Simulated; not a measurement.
# Resistance of the fcc Au(111) / fcc Cu(111) interface, two mixed layers, 2x2, part 2 of 2

Aim: the specific resistance of the fcc Au(111) / fcc Cu(111) interface, two mixed layers, 2x2. Experiment: current-perpendicular-to-plane resistances of sputtered multilayers at 4.2 K give 2AR = 0.3 ± 0.01 fΩ m² (J. Bass, CPP magnetoresistance of magnetic multilayers: a critical review, arXiv:1511.07387 (2015), Table 10). Those interfaces are textured, rough and intermixed over some layers.

unnamed code; plane-wave DFT, PBE, PAW files; ballistic transport by layer matching (Landauer), zero bias.

So far, transmission per spin nearest the Fermi level: step 2 (transmission: mixed layers, first draw) 2.54.

### 4. Transmission: mixed layers, second draw, draw 5

A second random filling shows the spread between draws.

This step: plane-wave DFT, PBE, PAW files; ballistic transport by layer matching (Landauer), zero bias.

System of this step: fcc Au(111) / fcc Cu(111) interface, two mixed layers, 2x2. The cell holds 72 atoms: 36 Au and 36 Cu. Cell: a = 5.440 Å, b = 5.440 Å, c = 40.410 Å, α = 90.0°, β = 90.0°, γ = 120.0°. It derives from Au and Cu. Regions: Au, 36 atoms (34 Au and 2 Cu); Cu, 36 atoms (2 Au and 34 Cu). The structure's axis is c.

Input file input.yaml:

```yaml
crystal:
  lattice:
    - [5.4399209601, 0.0, 0.0]
    - [-2.71996048, 4.711109746, 0.0]
    - [0.0, 0.0, 40.4100037908]
  atoms:
    - { symbol: Au, position: [0.0, 0.0, 0.0247463476] }
    - { symbol: Au, position: [0.0, 0.5, 0.0247463476] }
    - { symbol: Au, position: [0.5, 0.0, 0.0247463476] }
    - { symbol: Au, position: [0.5, 0.5, 0.0247463476] }
    - { symbol: Au, position: [0.1666666667, 0.3333333333, 0.0902426575] }
    - { symbol: Au, position: [0.1666666667, 0.8333333333, 0.0902426575] }
    - { symbol: Au, position: [0.6666666667, 0.3333333333, 0.0902426575] }
    - { symbol: Au, position: [0.6666666667, 0.8333333333, 0.0902426575] }
    - { symbol: Au, position: [0.3333333333, 0.1666666667, 0.1557389674] }
    - { symbol: Au, position: [0.3333333333, 0.6666666667, 0.1557389674] }
    - { symbol: Au, position: [0.8333333333, 0.1666666667, 0.1557389674] }
    - { symbol: Au, position: [0.8333333333, 0.6666666667, 0.1557389674] }
    - { symbol: Au, position: [0.0, 0.0, 0.2212352774] }
    - { symbol: Au, position: [0.0, 0.5, 0.2212352774] }
    - { symbol: Au, position: [0.5, 0.0, 0.2212352774] }
    - { symbol: Au, position: [0.5, 0.5, 0.2212352774] }
    - { symbol: Au, position: [0.1666666667, 0.3333333333, 0.2867315873] }
    - { symbol: Au, position: [0.1666666667, 0.8333333333, 0.2867315873] }
    - { symbol: Au, position: [0.6666666667, 0.3333333333, 0.2867315873] }
    - { symbol: Au, position: [0.6666666667, 0.8333333333, 0.2867315873] }
    - { symbol: Au, position: [0.3333333333, 0.1666666667, 0.3522278972] }
    - { symbol: Au, position: [0.3333333333, 0.6666666667, 0.3522278972] }
    - { symbol: Au, position: [0.8333333333, 0.1666666667, 0.3522278972] }
    - { symbol: Au, position: [0.8333333333, 0.6666666667, 0.3522278972] }
    - { symbol: Au, position: [0.0, 0.0, 0.4177242072] }
    - { symbol: Au, position: [0.0, 0.5, 0.4177242072] }
    - { symbol: Au, position: [0.5, 0.0, 0.4177242072] }
    - { symbol: Au, position: [0.5, 0.5, 0.4177242072] }
    - { symbol: Au, position: [0.1666666667, 0.3333333333, 0.4832205171] }
    - { symbol: Au, position: [0.1666666667, 0.8333333333, 0.4832205171] }
    - { symbol: Au, position: [0.6666666667, 0.3333333333, 0.4832205171] }
    - { symbol: Au, position: [0.6666666667, 0.8333333333, 0.4832205171] }
    - { symbol: Au, position: [0.3333333333, 0.1666666667, 0.548716827] }
    - { symbol: Cu, position: [0.3333333333, 0.6666666667, 0.548716827] }
    - { symbol: Cu, position: [0.8333333333, 0.1666666667, 0.548716827] }
    - { symbol: Au, position: [0.8333333333, 0.6666666667, 0.548716827] }
    - { symbol: Au, position: [0.0, 0.0, 0.6042723826] }
    - { symbol: Cu, position: [0.0, 0.5, 0.6042723826] }
    - { symbol: Cu, position: [0.5, 0.0, 0.6042723826] }
    - { symbol: Au, position: [0.5, 0.5, 0.6042723826] }
    - { symbol: Cu, position: [0.1666666667, 0.3333333333, 0.6498871838] }
    - { symbol: Cu, position: [0.1666666667, 0.8333333333, 0.6498871838] }
    - { symbol: Cu, position: [0.6666666667, 0.3333333333, 0.6498871838] }
    - { symbol: Cu, position: [0.6666666667, 0.8333333333, 0.6498871838] }
    - { symbol: Cu, position: [0.3333333333, 0.1666666667, 0.6955019849] }
    - { symbol: Cu, position: [0.3333333333, 0.6666666667, 0.6955019849] }
    - { symbol: Cu, position: [0.8333333333, 0.1666666667, 0.6955019849] }
    - { symbol: Cu, position: [0.8333333333, 0.6666666667, 0.6955019849] }
    - { symbol: Cu, position: [0.0, 0.0, 0.7411167861] }
    - { symbol: Cu, position: [0.0, 0.5, 0.7411167861] }
    - { symbol: Cu, position: [0.5, 0.0, 0.7411167861] }
    - { symbol: Cu, position: [0.5, 0.5, 0.7411167861] }
    - { symbol: Cu, position: [0.1666666667, 0.3333333333, 0.7867315873] }
    - { symbol: Cu, position: [0.1666666667, 0.8333333333, 0.7867315873] }
    - { symbol: Cu, position: [0.6666666667, 0.3333333333, 0.7867315873] }
    - { symbol: Cu, position: [0.6666666667, 0.8333333333, 0.7867315873] }
    - { symbol: Cu, position: [0.3333333333, 0.1666666667, 0.8323463885] }
    - { symbol: Cu, position: [0.3333333333, 0.6666666667, 0.8323463885] }
    - { symbol: Cu, position: [0.8333333333, 0.1666666667, 0.8323463885] }
    - { symbol: Cu, position: [0.8333333333, 0.6666666667, 0.8323463885] }
    - { symbol: Cu, position: [0.0, 0.0, 0.8779611897] }
    - { symbol: Cu, position: [0.0, 0.5, 0.8779611897] }
    - { symbol: Cu, position: [0.5, 0.0, 0.8779611897] }
    - { symbol: Cu, position: [0.5, 0.5, 0.8779611897] }
    - { symbol: Cu, position: [0.1666666667, 0.3333333333, 0.9235759909] }
    - { symbol: Cu, position: [0.1666666667, 0.8333333333, 0.9235759909] }
    - { symbol: Cu, position: [0.6666666667, 0.3333333333, 0.9235759909] }
    - { symbol: Cu, position: [0.6666666667, 0.8333333333, 0.9235759909] }
    - { symbol: Cu, position: [0.3333333333, 0.1666666667, 0.969190792] }
    - { symbol: Cu, position: [0.3333333333, 0.6666666667, 0.969190792] }
    - { symbol: Cu, position: [0.8333333333, 0.1666666667, 0.969190792] }
    - { symbol: Cu, position: [0.8333333333, 0.6666666667, 0.969190792] }
kpoints:
  mp_grid: { grid: [5, 5, 1] }
hamiltonian:
  xc: pbe
scf:
  occupations: { method: fermi_dirac, width: 0.1 }
output:
  transmission:
    leads: [[12, 16], [52, 56]]
    kmesh: [16, 16]
    e_range: [-0.06, 0.06]
    de: 0.04
  write_potential: true
  write_density: true
  volumetric_format: npy
```

The run is started by

```console
dft run input.yaml --threads 4 --pin off --max-ram 15360MiB --backend cpu --events-out ev --progress --plain --runs-dir out
```

Numbers of over 12 decimals in the logs are rounded to 6 here.

The log of the run:

```text
[...]
Crystal: 72 atoms, lattice volume = 1035.630 Å³
Basis set: ecut = 420 eV, 20145 PW (Γ)
Bands: 821, of which v1, the nominal top of the filled ones, is band 684 counted from 1 (683 counted from 0)
Symmetry: 4 space group operations
[...]
k-points: 9 of 25 (time reversal used)
[...]
SCF iter   1: F=—  HF=-711873.786335 eV  |F-HF|=—  |Δ(HF+E_count)|=         —  Δρ=5.56e-3  dr2=2.15e1  ethr=1.77e-3  ⟨swp⟩=5.0  Hψ=23834  notcnv=0  defer=645
[...]
SCF iter  16: F=-711873.569856 eV  HF=-711873.569856 eV  |F-HF|=3.26e-8  |Δ(HF+E_count)|=   1.61e-8  Δρ=9.39e-7  dr2=3.31e-8  ethr=7.31e-12  ⟨swp⟩=8.1  Hψ=32743  notcnv=0
SCF 1 converged in 16 iterations: F = -711873.569856 eV  dr2 = 3.31e-8
[...]
transmission: 249 of 2482 steps passed
transmission: 499 of 2482 steps passed
[...]
transmission: 2482 of 2482 steps passed
SCF converged after 16 iterations
Free energy (F): -711873.569856 eV
[...]
Internal energy: -711873.060470 eV  (E = F + TS)
E sigma→0 (E₀):  -711873.315163 eV
Entropy (-TS):   -0.509386 eV (-7.075 meV/atom)
Fermi energy:    19.260370 eV
[...]
--- Band table (eV; the first three rows and the last of 9) ---
  k-point 0: bands = [... 680 lower, 19.4911, 19.4964, 19.5068, 19.5569, 19.5790, 19.5914, 19.5952, 19.7942, ... 133 higher]
  k-point 1: bands = [... 680 lower, 19.1068, 19.1084, 19.1747, 19.2568, 19.3849, 19.3884, 19.5225, 19.5505, ... 133 higher]
  k-point 2: bands = [... 680 lower, 19.0752, 19.1026, 19.1618, 19.1677, 19.5621, 19.5659, 19.7434, 19.7532, ... 133 higher]
  k-point 8: bands = [... 680 lower, 19.0688, 19.1065, 19.1879, 19.2336, 19.4811, 19.6616, 19.7435, 19.7524, ... 133 higher]
--- Transmission ---
  basis      : 223 plane waves across, 34 finite elements along
  points     : 73, standing for a mesh of 16 x 16
[...]
channels       : 2.683594e0 a spin
[...]
channels       : 3.718750e0 a spin
[...]
junction   : crystal 0 to crystal 1, 10.96 to 31.57 Å
    transmission   : 2.551398e0 a spin
[...]
```

Elapsed: 32 min, on 4 threads of Arm Neoverse V1, shared host; peak memory 7 GiB.

This step gave:

```
free energy                                   : -711873.5699 eV
energy at zero smearing                       : -711873.3152 eV
transmission per spin nearest the Fermi level : 2.551
step of the lead's potential                  : 3.3 meV
step of the upper lead's potential            : 5.4 meV
```

Per spin. Transmission, zone mean against energy, zero at the Fermi level:

```csv
energy (eV),"transmission, zone mean"
-0.0600,2.55
-0.0200,2.55
0.0200,2.56
0.0600,2.56
```

Over the solved energies the transmission per spin lies between 2.55 and 2.56, out of 2.70 channels of the lead on average (up to 2.71).

### 5. Resistance: mixed layers, second draw

This step: plane-wave DFT, PBE, PAW files; ballistic transport by layer matching (Landauer), zero bias; specific resistance of one interface, 1/T less the mean of the leads' 1/N.

This step gave:

* area resistance: 0.2359 fΩ m²
* T over the leads' mean channel count: 0.7969
* twice the interface resistance (2AR, or 2AR* for magnets): 0.4718 fΩ m²

Twice the interface resistance is 0.472 fΩ m² here, against 0.484 in the first run; 79.7 % of the two leads' mean channel count pass, 79.3 % before.

### 6. What came out

| Property | Result |
| --- | --- |
| 2AR, mixed layers, first draw | 0.484 fΩ m² |
| 2AR, mixed layers, second draw | 0.472 fΩ m² |
| twice the interface resistance (2AR, or 2AR* for magnets), measured | 0.3 fΩ m² at 4.2 K (measured, sputtered multilayers; J. Bass, CPP magnetoresistance of magnetic multilayers: a critical review, arXiv:1511.07387 (2015), Table 10) |

What this shows: One interface gives 2AR = 0.484 fΩ m² (mixed layers, first draw). The misfit of 12 % is shared out in plane at constant volume, which leaves both metals far from their own cubic or hexagonal shape; the values belong to these strained forms. The two draws give 0.48 and 0.47 fΩ m². Against the measured 0.3 fΩ m², mixed layers, first draw gives 0.484, a ratio of 1.6: fair agreement. A misfit of 12 % forced into one lattice distorts both Fermi surfaces, while real films relax by dislocations. Earlier muffin-tin calculations for two mixed layers gave 0.6 fΩ m² (same review, Table 14). The formula assumes diffuse scattering between interfaces; layers sit on ideal sites at each metal's own atomic volume. Spin-orbit coupling is left out, which matters for Au.

[Logs are printed without paths, hosts, clocks, repeated set-up lines and the standing remarks that a program may print on its own settings, such as how far it seeks lower states.]

[Hosts, paths, dates, database ids (printed as entryN), source tags and the programs' standing remarks are cut or masked in the printed files.]
